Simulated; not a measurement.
# Charge state 0 of V_O (site 1) in Sc2Si2O7 (C2/m), part 2 of 2

Wanted: the geometry of V_O (site 1) at charge 0 in Sc2Si2O7 (C2/m), and the states that it brings. We take a cell of 88 host atoms with 1 O taken out.

Plane-wave PAW DFT, PBEsol; relaxation and single points of a defect supercell.

So far: The starting structure; Relaxing the atoms, PBEsol.

### 3. Single point

Level of this step: plane-wave PAW DFT, PBEsol; single point of a neutral defect supercell on the structure relaxed with PBEsol.

This run also reports how far each state near the gap is spread.

Contents of q0.point/input.yaml:

```yaml
crystal:
  checkpoint: "../q0.relax.run"
  host: checkpoint
basis:
  ecutwfc: 420
  xc_grid: 2
hamiltonian:
  xc: pbesol
kpoints:
  mp_grid: { grid: [1, 1, 1] }
scf:
  occupations: { method: fermi_dirac, width: 0.01 }
  max_iter: 100
output:
  forces: true
  eigenvalues: true
  charged_corrections:
    epsilon: [[3.73, 0.0, 0.05], [0.0, 3.63, 0.0], [0.05, 0.0, 3.43]]
    static_epsilon: [[12.14, 0.0, -0.56], [0.0, 10.01, 0.0], [-0.56, 0.0, 9.26]]
    defect_position: [0.53924, 0.696638, 0.606704]
  eigenstates: { localisation: true }
  populations: true
  band_densities: [{ bands: [v1, v1] }, { bands: [c1, c1] }]
  write_density: true
  write_potential: true
  volumetric_format: npy
checkpoint:
  read: "../q0.relax.run"
  write: "../q0.point.run"
  compress: false
  write_wavefunctions: false
  write_every: 100000
```

Launch:

```console
$ dft run input.yaml --threads 4 --pin off --max-ram 6594MiB --backend cpu --events-out ev --progress --plain --runs-dir out
```

Numbers of over 12 decimals in the logs are rounded to 6 here.

Output:

```text
[...]
crystal.checkpoint: the structure is that of <dir>, a `relax` run, at its step 7: its result, under pbesol at a charge of 0 e; 87 atoms read, 0 with a starting moment; crystal.structure_sha256 for this input is
[...]
Crystal: 87 atoms, lattice volume = 1007.894 Å³
Basis set: ecut = 420 eV, 19713 PW (Γ), exchange–correlation on 144×144×128 points (8 copies of the dense FFT grid, shifted against one another)
Bands: 372, of which v1, the nominal top of the filled ones, is band 285 counted from 1 (284 counted from 0)
Symmetry: 1 space group operations
[...]
k-points: 1
[...]
Stability of the state it starts from, as read at its close in the unpolarized treatment: not read negative (Ritz values of 1 − χ₀K, real part plus size of imaginary part, from 1.0 to 1.3, by its mixing steps under no symmetry)
[...]
iter 1 solved again at ethr=1.29e-11 eV; its pass at ethr=3.10e-3 eV (dr2=7.35e-8 eV) is discarded
[...]
SCF iter   3: F=-74710.967926 eV  HF=-74710.967926 eV  |F-HF|=3.83e-9  |Δ(HF+E_count)|=   1.13e-8  Δρ=7.39e-7  dr2=6.84e-9  ethr=3.94e-12  ⟨swp⟩=5.0  Hψ=2027  notcnv=0
SCF 1 converged in 3 iterations: F = -74710.967926 eV  dr2 = 6.84e-9
[...]
SCF converged after 3 iterations
Free energy (F): -74710.967926 eV
[...]
Internal energy: -74710.967926 eV  (E = F + TS)
E sigma→0 (E₀):  -74710.967926 eV
Fermi energy:    9.098490 eV
[...]
--- Forces (eV/Å), atoms counted from 1 ---
  atom   1  Sc     0.00323855    -0.00131349    -0.00084746
  atom   2  Sc     0.00246491    -0.00100249    -0.00011025
  [... 24 atoms left out ...]
  atom  27  O      0.00259731    -0.00325151     0.00063681
  [... 7 atoms left out ...]
  atom  35  Sc    -0.00656653    -0.00169941     0.00025091
  [... 7 atoms left out ...]
  atom  43  O      0.00262080    -0.00165881     0.00015790
  [... 33 atoms left out ...]
  atom  77  O      0.00085753     0.00079400    -0.00008602
  atom  78  Sc     0.00335673     0.00447780     0.00013943
  [... 1 atom left out ...]
  atom  80  Si    -0.00270469    -0.00554971    -0.00117658
  [... 2 atoms left out ...]
  atom  83  O     -0.00006548    -0.00003338    -0.00149439
  [... 1 atom left out ...]
  atom  85  O     -0.00197071     0.00055964     0.00067653
  atom  86  O      0.00193727     0.00249024     0.00142373
  atom  87  O      0.00085332     0.00504864     0.00092136
  max |Σ_I F_I| component: 5.60e-5 eV/Å
--- Band table (eV) ---
[...]
--- Löwdin populations: 87 sites ---
  site symbol       q [e]
     0     Sc      9.7080
     1     Sc      9.7123
  [... 24 atoms left out ...]
    26      O      6.7538
  [... 7 atoms left out ...]
    34     Sc      9.7883
  [... 7 atoms left out ...]
    42      O      6.7429
  [... 33 atoms left out ...]
    76      O      6.7386
    77     Sc      9.7740
  [... 1 atom left out ...]
    79     Si      3.0364
  [... 2 atoms left out ...]
    82      O      6.7356
  [... 1 atom left out ...]
    84      O      6.7776
    85      O      6.7251
    86      O      6.7194
  spilling = 0.007976 (of n_electrons = 570.000000)
--- Band densities, each state counted as filled ---
  window                                       electrons  max residual (eV)  cut levels
  bands: [v1, v1]                               2.000000            8.3e-10           0
  bands: [c1, c1]                               2.000000             2.2e-5           0
```

It took 12 s on 4 threads of Arm Neoverse V2, shared host; peak memory 1.3 GiB; 44 s of CPU time.

States next to the filling edge at the first k-point, on the run's own zero (eigenstates.tsv). The participation number counts the atoms that a state is spread over, of 87; bands count from 0.

| spin | band | energy (eV) | occupation | participation | largest share on | share |
| --- | --- | --- | --- | --- | --- | --- |
| both | 279 | 5.924 | 2.00 | 30.9 | O66 | 0.10 |
| both | 280 | 5.934 | 2.00 | 42.6 | O53 | 0.05 |
| both | 281 | 5.940 | 2.00 | 29.8 | O54 | 0.07 |
| both | 282 | 6.019 | 2.00 | 23.1 | O55 | 0.11 |
| both | 283 | 6.139 | 2.00 | 7.5 | O87 | 0.29 |
| both | 284 | 7.755 | 2.00 | 4.8 | Si80 | 0.41 |
| both | 285 | 10.443 | 0.00 | 16.5 | Sc35 | 0.19 |
| both | 286 | 10.608 | 0.00 | 8.6 | Sc35 | 0.25 |
| both | 287 | 10.807 | 0.00 | 19.8 | Sc78 | 0.13 |
| both | 288 | 10.855 | 0.00 | 4.6 | Sc35 | 0.45 |
| both | 289 | 10.923 | 0.00 | 20.2 | Sc12 | 0.11 |

Under PBEsol at the zone centre alone, the highest filled state is spread over 5 of 87 atoms, and the lowest empty one, 2.69 eV above it, is spread over 16 of 87 atoms.

Löwdin populations of the atoms near the centre, and their excess over far atoms of the same element, which can also hold differences between inequivalent host sites (the log counts sites from 0):

| atom | distance from the centre (Å) | electrons | excess |
| --- | --- | --- | --- |
| Si80 | 1.40 | 3.036 | 0.680 |
| Sc35 | 2.10 | 9.788 | 0.081 |
| Sc78 | 2.27 | 9.774 | 0.067 |
| O27 | 2.45 | 6.754 | -0.003 |
| O85 | 2.60 | 6.778 | 0.021 |
| O83 | 2.62 | 6.736 | -0.021 |
| O86 | 2.68 | 6.725 | -0.031 |
| O87 | 2.68 | 6.719 | -0.037 |

Smooth density of the highest filled band in the ac plane at fractional y = 0.698, through the centre, with atoms of Sc and O within 0.45 Å of it.

Values in Å⁻³, 13 rows by 16 columns, each cell a mean:
```
0.00 0.00 0.00 0.00 0.00 0.00 0.00 0.00 0.00 0.00 0.00 0.01 0.02 0.00 0.00 0.00
0.00 0.00 0.00 0.00 0.00 0.00 0.00 0.00 0.00 0.00 0.04 0.07 0.02 0.00 0.00 0.00
0.00 0.00 0.00 0.00 0.00 0.00 0.00 0.00 0.01 0.01 0.05 0.04 0.00 0.00 0.00 0.00
0.00 0.00 0.00 0.00 0.00 0.00 0.01 0.03 0.10 0.15 0.05 0.00 0.00 0.00 0.00 0.00
0.00 0.00 0.00 0.00 0.00 0.00 0.02 0.07 0.19 0.27 0.11 0.01 0.00 0.00 0.00 0.00
0.00 0.00 0.00 0.00 0.00 0.01 0.02 0.07 0.12 0.13 0.05 0.00 0.00 0.00 0.00 0.00
0.00 0.00 0.00 0.00 0.00 0.01 0.01 0.02 0.04 0.03 0.01 0.00 0.00 0.00 0.00 0.00
0.00 0.00 0.00 0.01 0.00 0.00 0.00 0.00 0.00 0.00 0.00 0.00 0.00 0.00 0.00 0.00
0.00 0.00 0.00 0.01 0.00 0.00 0.00 0.00 0.00 0.00 0.00 0.00 0.00 0.00 0.00 0.00
0.00 0.00 0.00 0.00 0.00 0.00 0.00 0.00 0.00 0.00 0.00 0.00 0.00 0.00 0.00 0.00
0.00 0.00 0.00 0.00 0.00 0.00 0.00 0.00 0.00 0.00 0.00 0.00 0.00 0.00 0.00 0.00
0.00 0.00 0.00 0.00 0.00 0.00 0.00 0.00 0.00 0.00 0.00 0.00 0.00 0.00 0.00 0.00
0.00 0.00 0.00 0.00 0.00 0.00 0.00 0.00 0.00 0.00 0.00 0.00 0.00 0.00 0.00 0.00
```
Columns run along a (10.7 Å), rows up along c (9.4 Å). Atoms in or near the plane, at fractional coordinates: Sc at (0.35, 0.00), O at (0.04, 0.11), O at (0.20, 0.36), O at (0.04, 0.61), O at (0.20, 0.86), Sc at (0.84, 0.99), O at (0.54, 0.11), O at (0.70, 0.36), Sc at (0.84, 0.50), O at (0.70, 0.85).

Smooth density of the lowest empty band in the ac plane at fractional y = 0.698, through the centre, with atoms of Sc and O within 0.45 Å of it.

Values in units of 1e-2 Å⁻³, 13 rows by 16 columns, each cell a mean:
```
0.0 0.0 0.0 0.1 0.3 0.7 0.2 0.1 0.0 0.0 0.0 0.1 0.5 0.7 0.1 0.0
0.0 0.1 0.1 0.4 0.1 0.3 0.2 0.0 0.0 0.0 0.1 0.2 0.0 0.1 0.1 0.0
0.0 0.0 0.2 0.3 0.0 0.2 0.2 0.1 0.1 0.1 0.1 0.1 0.0 0.1 0.1 0.0
0.0 0.0 0.1 0.1 0.0 0.4 0.7 0.5 0.2 0.2 0.1 0.1 0.0 0.1 0.2 0.1
0.0 0.0 0.0 0.0 0.1 1.9 3.4 0.9 0.1 0.0 0.0 0.0 0.0 0.5 0.7 0.1
0.0 0.1 0.2 0.5 1.7 5.2 6.6 0.4 0.2 0.1 0.0 0.0 0.1 1.3 1.2 0.1
0.0 0.0 0.2 0.7 4.9 6.2 1.2 1.0 0.5 0.3 0.1 0.1 0.6 1.5 0.5 0.1
0.0 0.1 0.4 0.7 0.3 1.4 0.3 0.2 0.2 0.2 0.1 0.1 0.1 0.3 0.1 0.0
0.0 0.1 0.3 1.2 0.1 0.5 0.3 0.0 0.0 0.1 0.1 0.2 0.1 0.2 0.1 0.0
0.0 0.0 0.3 0.5 0.0 0.1 0.2 0.0 0.0 0.0 0.0 0.0 0.0 0.1 0.1 0.0
0.0 0.0 0.1 0.1 0.0 0.3 0.4 0.1 0.1 0.0 0.0 0.0 0.0 0.2 0.2 0.1
0.0 0.0 0.1 0.1 0.0 1.1 1.6 0.1 0.1 0.1 0.1 0.0 0.0 0.8 1.0 0.1
0.0 0.0 0.1 0.2 0.8 2.0 1.0 0.1 0.0 0.1 0.1 0.2 0.5 1.5 0.8 0.0
```
Columns run along a (10.7 Å), rows up along c (9.4 Å). Atoms in or near the plane, at fractional coordinates: Sc at (0.35, 0.00), O at (0.04, 0.11), O at (0.20, 0.36), O at (0.04, 0.61), O at (0.20, 0.86), Sc at (0.84, 0.99), O at (0.54, 0.11), O at (0.70, 0.36), Sc at (0.84, 0.50), O at (0.70, 0.85).

Electrostatic potential energy in the ac plane at fractional y = 0.698, through the centre, with atoms of Sc and O within 0.45 Å of it. With pseudopotentials it is smooth inside the atoms' cores, unlike the true potential.

Ten even steps from '_' (-38 eV) to '@' (13 eV), each cell a mean:
```
@@@@@@@@@@@@@@%%##==..::++##@@@@@@@@@@@@@@@@%%**--__..++##@@
@@@@@@@@@@**++**%%**++**##%%@@@@@@@@@@@@##**####**++++##%%@@
@@@@@@@@**..__::%%%%%%%%@@@@@@@@@@@@@@**..__--%%%%%%%%@@@@@@
@@@@@@@@++____--%%@@@@@@@@@@@@@@@@@@@@==____--%%@@@@@@@@@@@@
@@@@@@%%##--==##@@@@@@@@@@@@@@@@@@@@%%**::--##@@@@@@@@@@@@@@
@@@@%%##**##%%@@@@@@@@@@@@@@@@@@@@%%##**##%%@@@@@@@@@@@@@@@@
@@@@%%****##%%@@@@@@@@@@@@@@@@@@%%##++++##%%@@@@@@@@@@@@@@@@
%%++**######%%@@@@@@@@@@@@@@@@@@%%##++++##%%@@@@@@@@@@@@@@@@
::__..**%%%%@@@@@@@@%%%%%%@@@@@@@@%%####%%@@@@@@@@%%%%%%@@%%
..__::##@@@@@@@@%%##****##%%@@@@@@@@@@@@@@@@@@%%##****##%%**
==--**@@@@@@@@@@##++::::==##@@@@@@@@@@@@@@@@@@##++::::==##%%
@@@@@@@@@@@@@@%%**--____--##%%@@@@@@@@@@@@@@%%**--____--##%%
@@@@@@@@@@@@@@%%##==..::++%%@@@@@@@@@@@@@@@@%%##==..::++%%@@
@@@@@@@@@@**++**%%******##%%@@@@@@@@@@@@**++##%%**++**##%%@@
@@@@@@@@##..__::%%%%%%%%@@@@@@@@@@@@@@**..__--%%%%%%%%@@@@@@
@@@@@@@@++____--%%@@@@@@@@@@@@@@@@@@@@++____--%%@@@@@@@@@@@@
@@@@@@%%##--==##@@@@@@@@@@@@@@@@@@@@%%##--==##@@@@@@@@@@@@@@
@@@@%%######%%@@@@@@@@@@@@@@@@@@@@%%######%%@@@@@@@@@@@@@@@@
@@@@%%****##%%@@@@@@@@@@@@@@@@@@@@%%****##%%@@@@@@@@@@@@@@@@
%%****######%%@@@@@@@@@@@@@@@@%%++**######%%@@@@@@@@@@@@@@@@
::__::##%%%%@@@@@@@@%%%%%%@@%%::__..**%%%%@@@@@@@@@@%%@@@@%%
____::##@@@@@@@@%%##****##%%**____::##@@@@@@@@%%%%****##%%**
==--**@@@@@@@@@@##++::..==##%%==--**@@@@@@@@@@##++::::++##%%
@@@@@@@@@@@@@@%%**--____--**%%@@@@@@@@@@@@@@%%**::____--##%%
```
Columns run along a (10.7 Å; values clipped at the 3rd and 97th percentile), rows up along c (9.4 Å). Atoms in or near the plane, at fractional coordinates: Sc at (0.35, 0.00), O at (0.04, 0.11), O at (0.20, 0.36), O at (0.04, 0.61), O at (0.20, 0.86), Sc at (0.84, 0.99), O at (0.54, 0.11), O at (0.70, 0.36), Sc at (0.84, 0.50), O at (0.70, 0.85).

From the caveats of place-levels on the PBEsol run of this state at the zone centre alone, each cut to its opening words:

- charge 0: its only k-point is the zone centre, where a defect's energies can be off by tenths of an eV or more
- charge 0: its displacements don't fall off away from the defect: farther atoms stand 0.015 Å off the host's places

### 4. Results

```yaml
charge: 0
total_moment: none, the run has no spin polarisation
energy_gained_in_the_first_finished_relaxation_of_this_state_as_set_up: 1.23 eV, from the randomly displaced start
largest_displacement_from_the_ideal_sites: 0.24 Å
atoms_nearest_to_the_centre: Si 1.40, Sc 2.10, Sc 2.27, O 2.45, O 2.60, O 2.62, O 2.68, O 2.68 Å
highest_filled_state_at_the_first_k_point: spread over 5 of 87 atoms
lowest_empty_state_at_the_first_k_point: 2.69 eV above it, spread over 16 of 87 atoms
```

What this shows: At charge 0 the cell relaxes by 1.23 eV from its start (a figure that depends in part on that start) in its first finished relaxation; after the last one (PBEsol) atoms stand up to 0.24 Å from the ideal sites; at the first k-point the highest filled state is spread over 5 of 87 atoms and the lowest empty one lies 2.69 eV above it. place-levels (PBEsol) holds charge 0 at 0 μB, and puts (+1/0) at 2.01 eV (no change of the lowest state) and (0/−1) at 4.42 eV (with band filling) above the valence top, with a gap of 4.42 eV. The energy fell by 1.230 eV from the randomly displaced start; against the sites as typed, Si80 ends farthest off, by 0.24 Å, once the mean shift is taken out. Keep in mind: sampling at the zone centre alone can move energies of charged and open-shell states by tenths of an eV or more in cells of this size; PBEsol makes the gap too small and tends to spread out bound carriers.

[Logs are printed without paths, hosts, clocks, repeated set-up lines and the standing remarks that a program may print on its own settings, such as how far it seeks lower states.]

[Hosts, paths, dates, database ids (printed as entryN), source tags and the programs' standing remarks are cut or masked in the printed files.]

[A defect's name tells the site on which it was built; relaxed atoms can leave that site.]

[For some hosts the program warned that the k-mesh of the response run may be too coarse for force constants and the static dielectric constant; such warnings are not shown here.]
